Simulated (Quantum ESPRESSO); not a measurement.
# MnSb: orders under volume

How does volume change the magnetic state of MnSb?

Program: Quantum ESPRESSO 7.5. Level of theory: PBEsol; plane waves with GBRV 1.5 PBEsol potentials, no spin-orbit coupling. Results are calculated unless marked as measured.

The database entry behind the starting cell differs from later determinations by our own check (a about 0.5 % long), so it need not match the best structure at ambient conditions.

### Step 1. The structure

The structure is hexagonal, space group P6_3/mmc (No. 194). The conventional cell has a = 4.150 Å, b = 4.150 Å, c = 5.780 Å, α = 90.00°, β = 90.00°, γ = 120.00°. Mn has 6 Sb at 2.80 Å and 2 Mn at 2.89 Å nearest. Nearest to Sb lie 6 Mn at 2.80 Å. Farther neighbours are not listed.

The cell comes from the Crystallography Open Database.

### Step 2. Volume 0.94, ferro ++

All lengths scale alike; the factor is that of the volume. Atoms keep their fractional places. Seeded atoms are those given a starting moment.

File pw.in:

```
&CONTROL
  calculation = 'scf'
  prefix = 'pwscf'
  outdir = './tmp'
  pseudo_dir = './pseudo'
  disk_io = 'nowf'
  tprnfor = .true.
  tstress = .true.
/
&SYSTEM
  ibrav = 0
  nat = 4
  ntyp = 2
  ecutwfc = 40
  ecutrho = 280
  nbnd = 43
  occupations = 'smearing'
  smearing = 'fd'
  degauss = 0.00999582
  nspin = 2
  starting_magnetization(1) = 0.2333
  starting_magnetization(2) = 0
/
&ELECTRONS
  conv_thr = 8d-09
  electron_maxstep = 150
  mixing_beta = 0.3
/
ATOMIC_SPECIES
Mn     54.9380 mn_pbesol_v1.5.uspp.F.UPF
Sb    121.7600 sb_pbesol_v1.4.uspp.F.UPF
CELL_PARAMETERS angstrom
   4.0652823512    0.0000000000    0.0000000000
  -2.0326411756    3.5206377897    0.0000000000
   0.0000000000    0.0000000000    5.6620077084
ATOMIC_POSITIONS crystal
Mn      0.0000000000    0.0000000000    0.0000000000
Mn      0.0000000000    0.0000000000    0.5000000000
Sb      0.3333333333    0.6666666667    0.2500000000
Sb      0.6666666667    0.3333333333    0.7500000000
K_POINTS automatic
8 8 8 0 0 0
```

Launch:

```sh
$ OMP_NUM_THREADS=1 mpirun -n 2 pw.x -nk 2 -in pw.in > pw.out
```

The log of the run:

```text
Program PWSCF v.7.5 starts

     Message from routine setup:
     using ibrav=0 with symmetry is DISCOURAGED, use correct ibrav instead

     K-points division:     npool     =       2
     Subspace diagonalization in iterative solution of the eigenvalue problem:

     bravais-lattice index     =            0
     lattice parameter (alat)  =       7.6823  a.u.
     unit-cell volume          =     546.8637 (a.u.)^3
     number of atoms/cell      =            4
     number of atomic types    =            2
     number of electrons       =        60.00
     number of Kohn-Sham states=           43
     kinetic-energy cutoff     =      40.0000  Ry
     charge density cutoff     =     280.0000  Ry
     scf convergence threshold =      8.0E-09
     mixing beta               =       0.3000
     number of iterations used =            8  plain     mixing
     Exchange-correlation= SLA  PW   PSX  PSC
                           (   1   4  10   8   0   0   0)

     celldm(1)=   7.682270  celldm(2)=   0.000000  celldm(3)=   0.000000
     celldm(4)=   0.000000  celldm(5)=   0.000000  celldm(6)=   0.000000

     crystal axes: (cart. coord. in units of alat)
               a(1) = (   1.000000   0.000000   0.000000 )
               a(2) = (  -0.500000   0.866025   0.000000 )
               a(3) = (   0.000000   0.000000   1.392771 )

     reciprocal axes: (cart. coord. in units 2 pi/alat)
               b(1) = (  1.000000  0.577350 -0.000000 )
               b(2) = (  0.000000  1.154701  0.000000 )
               b(3) = (  0.000000 -0.000000  0.717993 )

     PseudoPot. # 1 for Mn read from file:
     mn_pbesol_v1.5.uspp.F.UPF
     Pseudo is Ultrasoft + core correction, Zval = 15.0

     PseudoPot. # 2 for Sb read from file:
     sb_pbesol_v1.4.uspp.F.UPF
     Pseudo is Ultrasoft + core correction, Zval = 15.0

     atomic species   valence    mass     pseudopotential
     Mn               15.00    54.93800     Mn( 1.00)
     Sb               15.00   121.76000     Sb( 1.00)

     Starting magnetic structure
     atomic species   magnetization
     Mn              0.233
     Sb              0.000

     24 Sym. Ops., with inversion, found (12 have fractional translation)

   Cartesian axes

     site n.     atom                  positions (alat units)
         1        Mn     tau(   1) = (   0.0000000   0.0000000   0.0000000  )
         2        Mn     tau(   2) = (   0.0000000   0.0000000   0.6963855  )
         3        Sb     tau(   3) = (  -0.0000000   0.5773503   0.3481928  )
         4        Sb     tau(   4) = (   0.5000000   0.2886751   1.0445783  )

     number of k points=    50  Fermi-Dirac smearing, width (Ry)=  0.0100
                       cart. coord. in units 2pi/alat
        k(    1) = (   0.0000000   0.0000000   0.0000000), wk =   0.0019531
        k(    2) = (   0.0000000   0.0000000   0.0897491), wk =   0.0039062
        k(    3) = (   0.0000000   0.0000000   0.1794983), wk =   0.0039062
        k(    4) = (   0.0000000   0.0000000   0.2692474), wk =   0.0039062
        k(    5) = (   0.0000000   0.0000000  -0.3589965), wk =   0.0019531
        [... 45 further k-points ...]

     Dense  grid:    43275 G-vectors     FFT dimensions: (  45,  45,  60)

     Smooth grid:    18763 G-vectors     FFT dimensions: (  32,  32,  48)

     Check: negative core charge=   -0.000031
     Generating pointlists ...
     new r_m :   0.2781 (alat units)  2.1366 (a.u.) for type    1
     new r_m :   0.2781 (alat units)  2.1366 (a.u.) for type    2

     Initial potential from superposition of free atoms

     starting charge      56.9998, renormalised to      60.0000
     Starting wfcs are   44 randomized atomic wfcs

     Self-consistent Calculation

     iteration #  1     ecut=    40.00 Ry     beta= 0.30
     Davidson diagonalization with overlap
     ethr =  1.00E-02,  avg # of iterations =  5.9

     total energy              =    -788.59402383 Ry
     estimated scf accuracy    <      10.74204622 Ry

     total magnetization       =     4.11 Bohr mag/cell
     absolute magnetization    =     4.38 Bohr mag/cell

     iteration #  2     ecut=    40.00 Ry     beta= 0.30
     Davidson diagonalization with overlap
     ethr =  1.00E-02,  avg # of iterations =  3.2

     total energy              =    -789.54090077 Ry
     estimated scf accuracy    <      13.57599568 Ry

     total magnetization       =     2.22 Bohr mag/cell
     absolute magnetization    =     2.78 Bohr mag/cell

     [... further iterations left out ...]

     iteration # 12     ecut=    40.00 Ry     beta= 0.30
     Davidson diagonalization with overlap
     ethr =  3.48E-09,  avg # of iterations =  2.1

     total energy              =    -791.35676860 Ry
     estimated scf accuracy    <       0.00000003 Ry

     total magnetization       =     6.29 Bohr mag/cell
     absolute magnetization    =     7.08 Bohr mag/cell

     iteration # 13     ecut=    40.00 Ry     beta= 0.30
     Davidson diagonalization with overlap
     ethr =  5.08E-11,  avg # of iterations =  2.9

     Magnetic moment per site  (integrated on atomic sphere of radius R)
     atom   1 (R=0.278)  charge= 13.6950  magn=  3.2037
     atom   2 (R=0.278)  charge= 13.6950  magn=  3.2037
     atom   3 (R=0.278)  charge= 12.3640  magn= -0.1105
     atom   4 (R=0.278)  charge= 12.3640  magn= -0.1105

     End of self-consistent calculation

     Number of k-points >= 100: set verbosity='high' to print the bands.

     the Fermi energy is    12.9807 ev

!    total energy              =    -791.35676866 Ry
     estimated scf accuracy    <          7.4E-09 Ry
     smearing contrib. (-TS)   =      -0.01203253 Ry
     internal energy E=F+TS    =    -791.34473613 Ry

     The total energy is F=E-TS. E is the sum of the following terms:
     one-electron contribution =    -383.16752333 Ry
     hartree contribution      =     222.72587512 Ry
     xc contribution           =    -140.04172601 Ry
     ewald contribution        =    -490.86136192 Ry

     total magnetization       =     6.29 Bohr mag/cell
     absolute magnetization    =     7.08 Bohr mag/cell

     convergence has been achieved in  13 iterations

     Forces acting on atoms (cartesian axes, Ry/au):

     atom    1 type  1   force =     0.00000000    0.00000000   -0.00000000
     atom    2 type  1   force =     0.00000000    0.00000000    0.00000000
     atom    3 type  2   force =    -0.00000000   -0.00000000    0.00000000
     atom    4 type  2   force =    -0.00000000   -0.00000000   -0.00000000

     Total force =     0.000000     Total SCF correction =     0.000000

     Computing stress (Cartesian axis) and pressure

          total   stress  (Ry/bohr**3)                   (kbar)     P=      -40.94
  -0.00024992   0.00000000   0.00000000          -36.76        0.00        0.00
   0.00000000  -0.00024992   0.00000000            0.00      -36.76        0.00
   0.00000000   0.00000000  -0.00033507            0.00        0.00      -49.29

=------------------------------------------------------------------------------=
   JOB DONE.
=------------------------------------------------------------------------------=
```

It took 85 s on 2 MPI ranks of Intel Xeon 6975P-C (Granite Rapids), shared host; peak memory 0.45 GiB.

Spin moment in the atom's sphere by atom:

```csv
atom,spin moment in the atom's sphere (μB)
Mn1,3.20
Mn2,3.20
Sb3,-0.11
Sb4,-0.11
```

This step gave:

| Quantity | Value |
| --- | --- |
| smearing term TS | 0.1637 eV |
| pressure | -4.094 GPa |
| magnetization | 6.294 μB |
| absolute magnetization | 7.078 μB |
| final state | ferromagnetic |

### Step 3. Volume 0.94, antiferro +-

pw.in: that of step 2 with these lines changed.

```diff
@@ -12,6 +12,6 @@
   nat = 4
-  ntyp = 2
+  ntyp = 3
   ecutwfc = 40
   ecutrho = 280
-  nbnd = 43
+  nbnd = 39
   occupations = 'smearing'
@@ -21,3 +21,4 @@
   starting_magnetization(1) = 0.2333
-  starting_magnetization(2) = 0
+  starting_magnetization(2) = -0.2333
+  starting_magnetization(3) = 0
 /
@@ -29,3 +30,4 @@
 ATOMIC_SPECIES
-Mn     54.9380 mn_pbesol_v1.5.uspp.F.UPF
+Mn1    54.9380 mn_pbesol_v1.5.uspp.F.UPF
+Mn2    54.9380 mn_pbesol_v1.5.uspp.F.UPF
 Sb    121.7600 sb_pbesol_v1.4.uspp.F.UPF
@@ -36,4 +38,4 @@
 ATOMIC_POSITIONS crystal
-Mn      0.0000000000    0.0000000000    0.0000000000
-Mn      0.0000000000    0.0000000000    0.5000000000
+Mn1     0.0000000000    0.0000000000    0.0000000000
+Mn2     0.0000000000    0.0000000000    0.5000000000
 Sb      0.3333333333    0.6666666667    0.2500000000
```

The log of the run:

```text
     [... lines left out ...]
Program PWSCF v.7.5 starts
     [... lines left out ...]
     number of atoms/cell      =            4
     [... lines left out ...]
     number of electrons       =        60.00
     number of Kohn-Sham states=           39
     kinetic-energy cutoff     =      40.0000  Ry
     charge density cutoff     =     280.0000  Ry
     scf convergence threshold =      8.0E-09
     [... lines left out ...]
     12 Sym. Ops., with inversion, found
     [... lines left out ...]
     number of k points=    65  Fermi-Dirac smearing, width (Ry)=  0.0100
     [... lines left out ...]
     iteration # 16     ecut=    40.00 Ry     beta= 0.30
     [... lines left out ...]
     Magnetic moment per site  (integrated on atomic sphere of radius R)
     atom   1 (R=0.278)  charge= 13.6975  magn=  3.1238
     atom   2 (R=0.278)  charge= 13.6975  magn= -3.1238
     atom   3 (R=0.278)  charge= 12.3596  magn= -0.0000
     atom   4 (R=0.278)  charge= 12.3596  magn= -0.0000
     [... lines left out ...]
     the Fermi energy is    12.9545 ev
!    total energy              =    -791.34353322 Ry
     estimated scf accuracy    <          1.0E-09 Ry
     smearing contrib. (-TS)   =      -0.01707435 Ry
     [... lines left out ...]
     total magnetization       =     0.00 Bohr mag/cell
     absolute magnetization    =     6.79 Bohr mag/cell
     convergence has been achieved in  16 iterations
     [... lines left out ...]
     Total force =     0.000006     Total SCF correction =     0.000018
     [... lines left out ...]
          total   stress  (Ry/bohr**3)                   (kbar)     P=      -45.51
     [... lines left out ...]
```

The job ended after 2.2 min (2 MPI ranks; peak memory 0.48 GiB).

Spin moment in the atom's sphere by atom:

| atom | spin moment in the atom's sphere (μB) |
| --- | --- |
| Mn1 | 3.12 |
| Mn2 | -3.12 |
| Sb3 | 0.00 |
| Sb4 | 0.00 |

This step gave:

```yaml
smearing_term_ts: 0.2323 eV
pressure: -4.551 GPa
magnetization: 0 μB
absolute_magnetization: 6.79 μB
final_state: antiferromagnetic
```

### Step 4. Volume 0.94, no spin polarisation

File pw.in:

```
&CONTROL
  calculation = 'scf'
  prefix = 'pwscf'
  outdir = './tmp'
  pseudo_dir = './pseudo'
  disk_io = 'nowf'
  tprnfor = .true.
  tstress = .true.
/
&SYSTEM
  ibrav = 0
  nat = 4
  ntyp = 2
  ecutwfc = 40
  ecutrho = 280
  nbnd = 39
  occupations = 'smearing'
  smearing = 'fd'
  degauss = 0.00999582
/
&ELECTRONS
  conv_thr = 8d-09
  electron_maxstep = 150
  mixing_beta = 0.3
/
ATOMIC_SPECIES
Mn     54.9380 mn_pbesol_v1.5.uspp.F.UPF
Sb    121.7600 sb_pbesol_v1.4.uspp.F.UPF
CELL_PARAMETERS angstrom
   4.0652823512    0.0000000000    0.0000000000
  -2.0326411756    3.5206377897    0.0000000000
   0.0000000000    0.0000000000    5.6620077084
ATOMIC_POSITIONS crystal
Mn      0.0000000000    0.0000000000    0.0000000000
Mn      0.0000000000    0.0000000000    0.5000000000
Sb      0.3333333333    0.6666666667    0.2500000000
Sb      0.6666666667    0.3333333333    0.7500000000
K_POINTS automatic
8 8 8 0 0 0
```

The log of the run:

```text
     [... lines left out ...]
Program PWSCF v.7.5 starts
     [... lines left out ...]
     number of atoms/cell      =            4
     [... lines left out ...]
     number of electrons       =        60.00
     number of Kohn-Sham states=           39
     kinetic-energy cutoff     =      40.0000  Ry
     charge density cutoff     =     280.0000  Ry
     scf convergence threshold =      8.0E-09
     [... lines left out ...]
     24 Sym. Ops., with inversion, found (12 have fractional translation)
     [... lines left out ...]
     number of k points=    50  Fermi-Dirac smearing, width (Ry)=  0.0100
     [... lines left out ...]
     iteration # 12     ecut=    40.00 Ry     beta= 0.30
     [... lines left out ...]
     the Fermi energy is    12.5016 ev
!    total energy              =    -791.25372323 Ry
     estimated scf accuracy    <          1.4E-09 Ry
     smearing contrib. (-TS)   =      -0.03914278 Ry
     [... lines left out ...]
     convergence has been achieved in  12 iterations
     [... lines left out ...]
     Total force =     0.000000     Total SCF correction =     0.000000
     [... lines left out ...]
          total   stress  (Ry/bohr**3)                   (kbar)     P=     -162.99
     [... lines left out ...]
```

Elapsed: 42 s, on 2 MPI ranks; peak memory 0.31 GiB.

Numbers from this step:

| Item | Value |
| --- | --- |
| smearing term TS | 0.5326 eV |
| pressure | -16.30 GPa |
| final state | non-magnetic (no spin polarisation) |

### Step 5. Volume 1.1, ferro ++

pw.in: that of step 4 with these lines changed.

```diff
@@ -15,3 +15,3 @@
   ecutrho = 280
-  nbnd = 39
+  nbnd = 43
   occupations = 'smearing'
@@ -19,2 +19,5 @@
   degauss = 0.00999582
+  nspin = 2
+  starting_magnetization(1) = 0.2333
+  starting_magnetization(2) = 0
 /
@@ -29,5 +32,5 @@
 CELL_PARAMETERS angstrom
-   4.0652823512    0.0000000000    0.0000000000
-  -2.0326411756    3.5206377897    0.0000000000
-   0.0000000000    0.0000000000    5.6620077084
+   4.2839624791    0.0000000000    0.0000000000
+  -2.1419812396    3.7100203358    0.0000000000
+   0.0000000000    0.0000000000    5.9665790673
 ATOMIC_POSITIONS crystal
```

The log of the run:

```text
     [... lines left out ...]
Program PWSCF v.7.5 starts
     [... lines left out ...]
     number of atoms/cell      =            4
     [... lines left out ...]
     number of electrons       =        60.00
     number of Kohn-Sham states=           43
     kinetic-energy cutoff     =      40.0000  Ry
     charge density cutoff     =     280.0000  Ry
     scf convergence threshold =      8.0E-09
     [... lines left out ...]
     24 Sym. Ops., with inversion, found (12 have fractional translation)
     [... lines left out ...]
     number of k points=    50  Fermi-Dirac smearing, width (Ry)=  0.0100
     [... lines left out ...]
     iteration # 15     ecut=    40.00 Ry     beta= 0.30
     [... lines left out ...]
     Magnetic moment per site  (integrated on atomic sphere of radius R)
     atom   1 (R=0.278)  charge= 13.7468  magn=  3.7112
     atom   2 (R=0.278)  charge= 13.7468  magn=  3.7112
     atom   3 (R=0.278)  charge= 12.6569  magn= -0.1488
     atom   4 (R=0.278)  charge= 12.6569  magn= -0.1488
     [... lines left out ...]
     the Fermi energy is    10.5156 ev
!    total energy              =    -791.31029108 Ry
     estimated scf accuracy    <          2.1E-10 Ry
     smearing contrib. (-TS)   =      -0.00999168 Ry
     [... lines left out ...]
     total magnetization       =     7.20 Bohr mag/cell
     absolute magnetization    =     8.18 Bohr mag/cell
     convergence has been achieved in  15 iterations
     [... lines left out ...]
     Total force =     0.000000     Total SCF correction =     0.000000
     [... lines left out ...]
          total   stress  (Ry/bohr**3)                   (kbar)     P=      -98.27
     [... lines left out ...]
```

It took 2.2 min on 2 MPI ranks; peak memory 0.49 GiB.

This step gave:

```yaml
smearing_term_ts: 0.1359 eV
pressure: -9.827 GPa
magnetization: 7.198 μB
absolute_magnetization: 8.177 μB
final_state: ferromagnetic
largest_moment: 3.711 μB
```

(Continued in part 2 of 2.)

[Logs and program files are shortened in this print: banners, set-up blocks, solver, clock and traceback lines can be left out without a mark of their own.]

[Logs are printed without paths, hosts, clocks, repeated set-up lines and the standing remarks that a program may print on its own settings, such as how far it seeks lower states.]

[Hosts, paths, dates, database ids (printed as entryN), source tags and the programs' standing remarks are cut or masked in the printed files.]

[Where a cell is said to come from a database of computed structures, the database is the Materials Project.]
